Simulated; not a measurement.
# Where V_Mg puts its levels in the gap of MgF2 (P4_2/mnm)

Wanted: the transition levels of a vacancy in MgF2 (P4_2/mnm), from a cell of 72 host atoms with 1 Mg taken out.

Method: place-levels on PBEsol runs: charge-transition levels and formation energies with image-charge correction and potential alignment at the atomic sites; PAW set soft_1.

### 1. The structure

The cell holds 71 atoms: 23 Mg and 48 F. Cell: a = 9.279 Å, b = 9.279 Å, c = 9.191 Å, α = 90.0°, β = 90.0°, γ = 90.0°. It derives from MgF2 (space group P4_2/mnm). Nearest the centre at fractional (0.500, 0.500, 0.667): F15 at 1.99 Å, F70 at 1.99 Å, F48 at 2.00 Å, F28 at 2.00 Å, F54 at 2.00 Å, F34 at 2.00 Å, Mg62 at 3.06 Å, Mg56 at 3.06 Å.

The host's dielectric constants go in as inputs: (2.03, 2.03, 2.06) for the electrons alone, (5.73, 5.73, 4.84) with the ions, from a response run on this crystal (DFPT, PBEsol) at that run's own cell.

The cell's shortest repeat is 9.2 Å.

### 2. What was run first

A transition level is the Fermi level at which two charge states cost the same, so each charge needs its own total energy, at its own relaxed structure.

Each atom starts 0.05 Å or so off its site in a random direction: a symmetric start keeps its symmetry, and would miss off-centre moves and Jahn–Teller distortions. Forces are taken at one point at (¼, ¼, ¼). The cell holds 2 electrons more than the neutral one, with a uniform background that keeps it neutral on the whole.

The sampling was tested on the host first: at the k-points planned (1x1x1 shifted 0.25 0.25 0.25) its energy lies 0.000 eV an atom from the dense-mesh value, under the bound of 0.02 eV set for this test; that bounds the host's error, not the defect's.

One state's input; the others differ in charge, spin, start and seed, and in occupations where the table says so.

Input file qm2.relax/input.yaml:

```yaml
crystal:
  lattice:
    - [9.27873723, 0.0, 0.0]
    - [0.0, 9.27873723, 0.0]
    - [0.0, 0.0, 9.19092355]
  atoms:
    - { symbol: Mg, position: [0.25, 0.25, 0.16666667] }
    - { symbol: Mg, position: [0.0, 0.0, 0.0] }
[... 4 atom lines left out ...]
    - { symbol: Mg, position: [0.25, 0.25, 0.5] }
[... 5 atom lines left out ...]
    - { symbol: Mg, position: [0.25, 0.25, 0.83333333] }
[... 1 atom line left out ...]
    - { symbol: F, position: [0.34826869, 0.34826869, 0.66666667] }
[... 9 atom lines left out ...]
    - { symbol: Mg, position: [0.25, 0.75, 0.5] }
[... 2 atom lines left out ...]
    - { symbol: F, position: [0.40173131, 0.59826869, 0.5] }
[... 2 atom lines left out ...]
    - { symbol: Mg, position: [0.25, 0.75, 0.83333333] }
[... 1 atom line left out ...]
    - { symbol: F, position: [0.34826869, 0.84826869, 0.66666667] }
    - { symbol: F, position: [0.40173131, 0.59826869, 0.83333333] }
    - { symbol: F, position: [0.15173131, 0.65173131, 0.66666667] }
[... 7 atom lines left out ...]
    - { symbol: Mg, position: [0.75, 0.25, 0.5] }
[... 4 atom lines left out ...]
    - { symbol: F, position: [0.59826869, 0.40173131, 0.5] }
    - { symbol: Mg, position: [0.75, 0.25, 0.83333333] }
[... 1 atom line left out ...]
    - { symbol: F, position: [0.84826869, 0.34826869, 0.66666667] }
[... 1 atom line left out ...]
    - { symbol: F, position: [0.65173131, 0.15173131, 0.66666667] }
    - { symbol: F, position: [0.59826869, 0.40173131, 0.83333333] }
[... 1 atom line left out ...]
    - { symbol: Mg, position: [0.5, 0.5, 0.0] }
[... 4 atom lines left out ...]
    - { symbol: Mg, position: [0.75, 0.75, 0.5] }
    - { symbol: Mg, position: [0.5, 0.5, 0.33333333] }
[... 4 atom lines left out ...]
    - { symbol: Mg, position: [0.75, 0.75, 0.83333333] }
[... 2 atom lines left out ...]
    - { symbol: F, position: [0.65173131, 0.65173131, 0.66666667] }
    - { symbol: F, position: [0.59826869, 0.90173131, 0.83333333] }
  host:
    repeats: [2, 2, 3]
    atoms:
      - { symbol: Mg, position: [0.5, 0.5, 0.5] }
      - { symbol: Mg, position: [0.0, 0.0, 0.0] }
      - { symbol: F, position: [0.69653738, 0.69653738, 0.0] }
      - { symbol: F, position: [0.80346262, 0.19653738, 0.5] }
      - { symbol: F, position: [0.30346262, 0.30346262, 0.0] }
      - { symbol: F, position: [0.19653738, 0.80346262, 0.5] }
total_charge: -2
basis:
  ecutwfc: 420
  xc_grid: 2
hamiltonian:
  xc: pbesol
  pseudopotentials: { kind: paw, paw: { folder: soft_1 }, xc_functional: pbe }
kpoints:
  mp_grid: { grid: [1, 1, 1], shift: [0.25, 0.25, 0.25] }
scf:
  occupations: { method: fixed }
  max_iter: 80
output:
  forces: true
  charged_corrections:
    epsilon: [2.03, 2.03, 2.06]
    static_epsilon: [5.73, 5.73, 4.84]
    defect_position: [0.5, 0.5, 0.666667]
relax:
  f_tol: 0.02
  max_steps: 80
  random_displacement: { amplitude: 0.05, seed: 6143 }
checkpoint:
  write: "../qm2.relax.run"
  compress: false
  write_wavefunctions: true
  write_every: 100000
```

The run is started by

```console
$ dft run input.yaml --threads 4 --pin off --max-ram 15073MiB --backend cpu --events-out ev --progress --plain --runs-dir out
```

Defect states can disperse in a cell of this size, so the energy is taken again at a 2×2×2 shifted mesh, on the relaxed structure.

The run of this state that the levels use, under PBEsol:

Input file qm2.point/input.yaml:

```yaml
crystal:
  checkpoint: "../qm2.relax.run"
  host: checkpoint
total_charge: -2
basis:
  ecutwfc: 420
  xc_grid: 2
hamiltonian:
  xc: pbesol
  pseudopotentials: { kind: paw, paw: { folder: soft_1 }, xc_functional: pbe }
kpoints:
  mp_grid: { grid: [2, 2, 2], shift: [0.5, 0.5, 0.5] }
scf:
  occupations: { method: fermi_dirac, width: 0.01 }
  max_iter: 80
output:
  forces: true
  eigenvalues: true
  charged_corrections:
    epsilon: [2.03, 2.03, 2.06]
    static_epsilon: [5.73, 5.73, 4.84]
    defect_position: [0.5, 0.5, 0.666667]
  eigenstates: { localisation: true }
  populations: true
checkpoint:
  read: "../qm2.relax.run"
  write: "../qm2.point.run"
  compress: false
  write_wavefunctions: false
  write_every: 100000
```

Relaxations under PBEsol at one point at (¼, ¼, ¼); times on 4 threads of Arm Neoverse V1, shared host:

```csv
charge,moment (μB),occupations,outcome,steps,largest displacement against the far atoms (Å),time
−2,0,fixed,converged,4,0.26,58 s
−1,1,fixed,converged,5,0.20,6.7 min
0,0,fixed,not converged,-,-,69 s
0,0,fermi-dirac,converged,5,0.20,2.5 min
0,2,fixed,converged,5,0.20,5.3 min
+1,1,fixed,not converged,-,-,2.7 min
+1,1,fermi-dirac,converged,6,0.22,9.4 min
+1,3,fixed,converged,7,0.24,8.6 min
```

Single points under PBEsol at a 2×2×2 shifted mesh; times on 4 threads of Arm Neoverse V1, shared host:

```csv
charge,moment (μB),occupations,outcome,time
−2,0,fermi-dirac,converged,80 s
−1,1,fermi-dirac,converged,8.1 min
0,0,fermi-dirac,converged,2.5 min
0,2,fermi-dirac,converged,7.1 min
+1,1,fermi-dirac,converged,6.3 min
+1,3,fermi-dirac,converged,6.2 min
```

Distances (Å) from the ideal centre to the nearest atoms after relaxation with PBEsol:

```
charge  moment (μB)      1.      2.      3.      4.      5.      6.
    −2            0  F 2.08  F 2.08  F 2.26  F 2.26  F 2.27  F 2.27
    −1            1  F 2.04  F 2.04  F 2.20  F 2.20  F 2.20  F 2.21
     0            0  F 2.03  F 2.03  F 2.20  F 2.20  F 2.20  F 2.21
     0            2  F 2.00  F 2.01  F 2.20  F 2.20  F 2.20  F 2.20
    +1            1  F 1.99  F 2.01  F 2.17  F 2.17  F 2.20  F 2.21
    +1            3  F 2.00  F 2.01  F 2.15  F 2.16  F 2.21  F 2.22
```

### 3. Placing the levels, PBEsol

A charged cell interacts with its images and the background, and its potential has another zero than the host's. place-levels removes the first by a point-charge model, screened by the static dielectric constant since the ions have relaxed around the charge, and the second by comparing potentials at atoms far from the defect.

The host is a run of the defect-free crystal in the same cutoffs, grids and k-points, so that basis and sampling errors cancel in part in the differences. Its band edges come from a run of the primitive cell that searches the zone for them. The host is run in a cell of 18 atoms on a matching mesh. Chemical potentials are energies per atom of Mg (hcp), run with the same functional and cutoff.

Input file levels.point.yaml:

```yaml
host:
  run: host.point.run
  levels_from: { run: edges.point.run }
states: [qm2.point.run, qm1_M1.point.run, q0.point.run, q0_M2.point.run, qp1_M1.point.run, qp1_M3.point.run]
geometry_from:
  qm2.point.run: qm2.relax.run
  qm1_M1.point.run: qm1_M1.relax.run
  q0.point.run: q0.relax_smeared.run
  q0_M2.point.run: q0_M2.relax.run
  qp1_M1.point.run: qp1_M1.relax_smeared.run
  qp1_M3.point.run: qp1_M3.relax.run
  host.point.run: host.relax.run
chemical_potentials:
  Mg:
    energy: -1912.054729
    dataset: "<sha256 of the dataset>"
epsilon: [2.03, 2.03, 2.06]
static_epsilon: [5.73, 5.73, 4.84]
vertical:
  - { from: qm2.point.run, to: qm2.point_neutral.run }
  - { from: qm1_M1.point.run, to: qm1_M1.point_neutral.run }
  - { from: qp1_M1.point.run, to: qp1_M1.point_neutral.run }
  - { from: qp1_M3.point.run, to: qp1_M3.point_neutral.run }
```

The run is started by

```console
$ dft place-levels levels.point.yaml -- --threads 4 --pin off --max-ram 15073MiB
```

Numbers of over 12 decimals in the logs are rounded to 6 here.

The log of the run:

```text
[... repeated set-up lines and file paths are left out, and long positions are rounded to six places ...]
(+1/0) 0.000 eV above the valence edge (-0.315 eV without the band-filling correction), 6.887 eV under the conduction edge
(0/-1) 0.501 eV above the valence edge, 6.387 eV under the conduction edge
(-1/-2) 1.613 eV above the valence edge, 5.275 eV under the conduction edge
formation energy of charge +1: +13.225 eV with the Fermi level at the valence edge
formation energy of charge 0: +13.225 eV with the Fermi level at the valence edge
formation energy of charge -1: +13.725 eV with the Fermi level at the valence edge
formation energy of charge -2: +15.338 eV with the Fermi level at the valence edge
vertical -2 to 0: no energy, since no alignment is typed
  the change from vertical[0].from (qm2.point.run) to vertical[0].to (qm2.point_neutral.run): by its potential at epsilon [2.03, 2.03, 2.06] it stands at 0.500 0.500 0.667, with an rms radius of about 4.6 Å (2.5 2.5 2.9 Å across the planes of the cell's [...]
vertical -1 to 0: no energy, since no alignment is typed
  the change from vertical[1].from (qm1_M1.point.run) to vertical[1].to (qm1_M1.point_neutral.run): by its spins about the atoms it stands at 0.501 0.500 0.667, with an rms radius of about 3.0 Å (1.7 1.7 1.9 Å across the planes of the cell's vectors); [...]
vertical +1 to 0: no energy, since no alignment is typed
  the change from vertical[2].from (qp1_M1.point.run) to vertical[2].to (qp1_M1.point_neutral.run): by its potential at epsilon [2.03, 2.03, 2.06] it stands at 0.520 0.475 0.705, with an rms radius of about 4.9 Å (2.8 2.8 3.0 Å across the planes of the cell's [...]
vertical +1 to 0: no energy, since no alignment is typed
  the change from vertical[3].from (qp1_M3.point.run) to vertical[3].to (qp1_M3.point_neutral.run): by its potential at epsilon [2.03, 2.03, 2.06] it stands at 0.509 0.490 0.666, with an rms radius of about 4.5 Å (2.5 2.5 2.9 Å across the planes of the cell's [...]
  edges by pbesol of host.levels_from (edges.point.run), its mesh sampled to repeats of 27.57 Å (the valence edge +0.099 eV and the conduction edge -0.585 eV from those of the host's own run), gap 6.887 eV; the host is sampled to repeats of 26.12 Å
  the defect's cells are sampled to repeats of 26.12 Å, like sampling
  charge +1: -82507.3829 eV with its correction of -0.125 eV, at epsilon [5.73, 5.73, 4.84], aligned at sites: -0.5320 eV, mean over 37 atomic sites at or beyond 4.60 Å from the defect at [0.5000, 0.5000, 0.6667], with +0.000000 for the charge's moments and [...]
  states[5] (qp1_M3.point.run): levels filled in part (TS 0.012 eV): its energy is of no whole electron's
  charge 0: +0.000 eV for its dipole among its images, +0.000 omitted
  states[3] (q0_M2.point.run): levels filled in part (TS 0.007 eV): its energy is of no whole electron's
  charge -1: -82502.7871 eV with its correction of +0.694 eV, at epsilon [5.73, 5.73, 4.84], aligned at sites: -0.2875 eV, mean over 37 atomic sites at or beyond 4.60 Å from the defect at [0.5000, 0.5000, 0.6667], with -0.017563 for the charge's moments and [...]
  states[1] (qm1_M1.point.run): levels filled in part (TS 0.012 eV): its energy is of no whole electron's
  charge -2: -82498.9694 eV with its correction of +2.119 eV, at epsilon [5.73, 5.73, 4.84], aligned at sites: -0.2457 eV, mean over 37 atomic sites at or beyond 4.60 Å from the defect at [0.5000, 0.5000, 0.6667], with -0.038743 for the charge's moments and [...]
  charge +1: states[4] (qp1_M1.point.run) stands 0.020 eV higher, with a moment of 1.00 μB against 3.00
  states[4] (qp1_M1.point.run): levels filled in part (TS 0.006 eV): its energy is of no whole electron's
  charge 0: states[2] (q0.point.run) stands 0.142 eV higher, with a moment of 0.00 μB against 2.00
  states[2] (q0.point.run): levels filled in part (TS 0.021 eV): its energy is of no whole electron's
  of states[5] (qp1_M3.point.run): it parts from the run at its places by a charge that spreads by about 2.9 Å along one vector (1.6 Å or more is wide), by its potential at epsilon [2.03, 2.03, 2.06], taken for that of held ions (one typed too small widens [...]
  of states[1] (qm1_M1.point.run): it parts from the run at its places by a charge that spreads by about 1.9 Å along one vector (1.6 Å or more is wide), by the spins about the atoms, where the cell does not tell a trapped carrier from a band state. [...]
  of states[0] (qm2.point.run): it parts from the run at its places by a charge that spreads by about 2.9 Å along one vector (1.6 Å or more is wide), by its potential at epsilon [2.03, 2.03, 2.06], taken for that of held ions (one typed too small widens it), [...]
  of states[4] (qp1_M1.point.run): it parts from the run at its places by a charge that spreads by about 3 Å along one vector (1.6 Å or more is wide), by its potential at epsilon [2.03, 2.03, 2.06], taken for that of held ions (one typed too small widens it), [...]
  of vertical[0].from (qm2.point.run): it parts from the run at its places by a charge that spreads by about 2.9 Å along one vector (1.6 Å or more is wide), by its potential at epsilon [2.03, 2.03, 2.06], taken for that of held ions (one typed too small [...]
  vertical[0].to (qm2.point_neutral.run): levels filled in part (TS 0.013 eV): its energy is of no whole electron's
  vertical[1].from (qm1_M1.point.run): levels filled in part (TS 0.012 eV): its energy is of no whole electron's
  of vertical[1].from (qm1_M1.point.run): it parts from the run at its places by a charge that spreads by about 1.9 Å along one vector (1.6 Å or more is wide), by the spins about the atoms, where the cell does not tell a trapped carrier from a band state. [...]
  vertical[1].to (qm1_M1.point_neutral.run): levels filled in part (TS 0.018 eV): its energy is of no whole electron's
  vertical[2].from (qp1_M1.point.run): levels filled in part (TS 0.006 eV): its energy is of no whole electron's
  of vertical[2].from (qp1_M1.point.run): its moments are held at its close (magnetization.spin_locking), by a field of 0.030 eV a Bohr magneton, and its energy and levels are of the state that this holds: a run that lets them go can end lower; [...]
  vertical[2].to (qp1_M1.point_neutral.run): levels filled in part (TS 0.025 eV): its energy is of no whole electron's
  vertical[3].from (qp1_M3.point.run): levels filled in part (TS 0.012 eV): its energy is of no whole electron's
  of vertical[3].from (qp1_M3.point.run): it parts from the run at its places by a charge that spreads by about 2.9 Å along one vector (1.6 Å or more is wide), by its potential at epsilon [2.03, 2.03, 2.06], taken for that of held ions (one typed too small [...]
  vertical[3].to (qp1_M3.point_neutral.run): levels filled in part (TS 0.026 eV): its energy is of no whole electron's
```

Run time: 0.7 s. Hardware: 4 threads of Arm Neoverse V1, shared host.

Under PBEsol the gap is 6.89 eV, (+1/0) 0.00 (with band filling), (0/−1) 0.50, (−1/−2) 1.61 eV.

Levels between the charges placed, in eV above the valence top:

```
        gap (eV)  (+1/0)  (0/−1)  (−1/−2)
PBEsol      6.89    0.00    0.50     1.61
```

Corrections by state:

```
charge  moment (μB)  image terms and alignment (eV)  band filling (eV)                               ε used  over the lowest of its charge, as the program ranks them, band filling apart (eV)
    +1          3.0                          -0.125             -0.315  principal values (4.84, 5.73, 5.73)                                                                              0.000
     0          2.0                           0.000                  -                                    -                                                                              0.000
    −1          1.0                           0.694                  -  principal values (4.84, 5.73, 5.73)                                                                              0.000
    −2          0.0                           2.119                  -  principal values (4.84, 5.73, 5.73)                                                                              0.000
    +1          1.0                          -0.129                  -  principal values (4.84, 5.73, 5.73)                                                                              0.020
     0          0.0                           0.000                  -                                    -                                                                              0.142
```

The charged structures listed were also run neutral, and place-levels reads from each pair, by the potential or the spins, how wide the charge is by which they differ; that can be the carrier of either run.

```
charge  rms radius (Å)  spread where it is widest against the cell (Å)  wide from (Å)  reading
    +1             4.5                                            2.86           1.59     wide
    −1             3.0                                            1.91           1.59     wide
    −2             4.6                                            2.88           1.59     wide
```

The neutral runs of these pairs need not share the spin of the lowest neutral state, and very wide values only mean spread over the cell.

From the program's caveats on the states, each cut to its opening words:

- charge +1 (3 μB), −2: it parts from the run at its places by a charge that spreads by about 2.9 Å along one vector (1.6 Å or more is wide), by its potential at epsilon [2.03, 2.03, [...]
- charge +1 (3 μB): a band-filling correction moves a carrier to the host's band edge, which changes its energy by -0.315 eV
- charge −1 (1 μB): it parts from the run at its places by a charge that spreads by about 1.9 Å along one vector (1.6 Å or more is wide), by the spins about the atoms, where the [...]
- charge −2: the far atoms show a dipole or second moment of the defect's charge, for which the correction takes or leaves out 0.077 eV: further moments aren't read, and [...]
- charge +1 (1 μB): it parts from the run at its places by a charge that spreads by about 3 Å along one vector (1.6 Å or more is wide), by its potential at epsilon [2.03, 2.03, [...]
- charge +1 (1 μB): its moments are held at its close (magnetization.spin_locking), by a field of 0.030 eV a Bohr magneton, and its energy and levels are of the state that this [...]

The host's formation energy from the elements is -3.531 eV per atom; it sets how far the chemical potentials can move.

Limit set by the element alone; other compounds of these elements are not counted. Chemical potentials from the elements' reference states: F 0.00 eV, Mg -10.59 eV. Formation energies (F-rich), with the Fermi level at the valence top and at the conduction bottom (gap 6.89 eV):

| charge | at valence top (eV) | at conduction bottom (eV) | correction included (eV) |
| --- | --- | --- | --- |
| +1 | 2.63 | 9.52 | -0.44 |
| 0 | 2.63 | 2.63 | 0.00 |
| −1 | 3.13 | -3.75 | 0.69 |
| −2 | 4.75 | -9.03 | 2.12 |

Fermi level (eV), lowest formation energy (eV) and a bar from the least value:
```
     0.00       2.63 ##############################
     0.63       2.51 ##############################
     1.25       1.88 ############################
     1.88       0.99 ##########################
     2.50      -0.26 #######################
     3.13      -1.51 ###################
     3.76      -2.77 ################
     4.38      -4.02 #############
     5.01      -5.28 ##########
     5.64      -6.53 ######
     6.26      -7.78 ###
     6.89      -9.03
```

(Continued in part 2 of 2.)

[Logs are printed without paths, hosts, clocks, repeated set-up lines and the standing remarks that a program may print on its own settings, such as how far it seeks lower states.]

[Hosts, paths, dates, database ids (printed as entryN), source tags and the programs' standing remarks are cut or masked in the printed files.]

[Where a table of states has a column of steps, it counts the stored structures, which are thinned; the runs took as many ionic steps or more.]

[A defect's name tells the site on which it was built; relaxed atoms can leave that site.]

[For some hosts the program warned that the k-mesh of the response run may be too coarse for force constants and the static dielectric constant; such warnings are not shown here.]
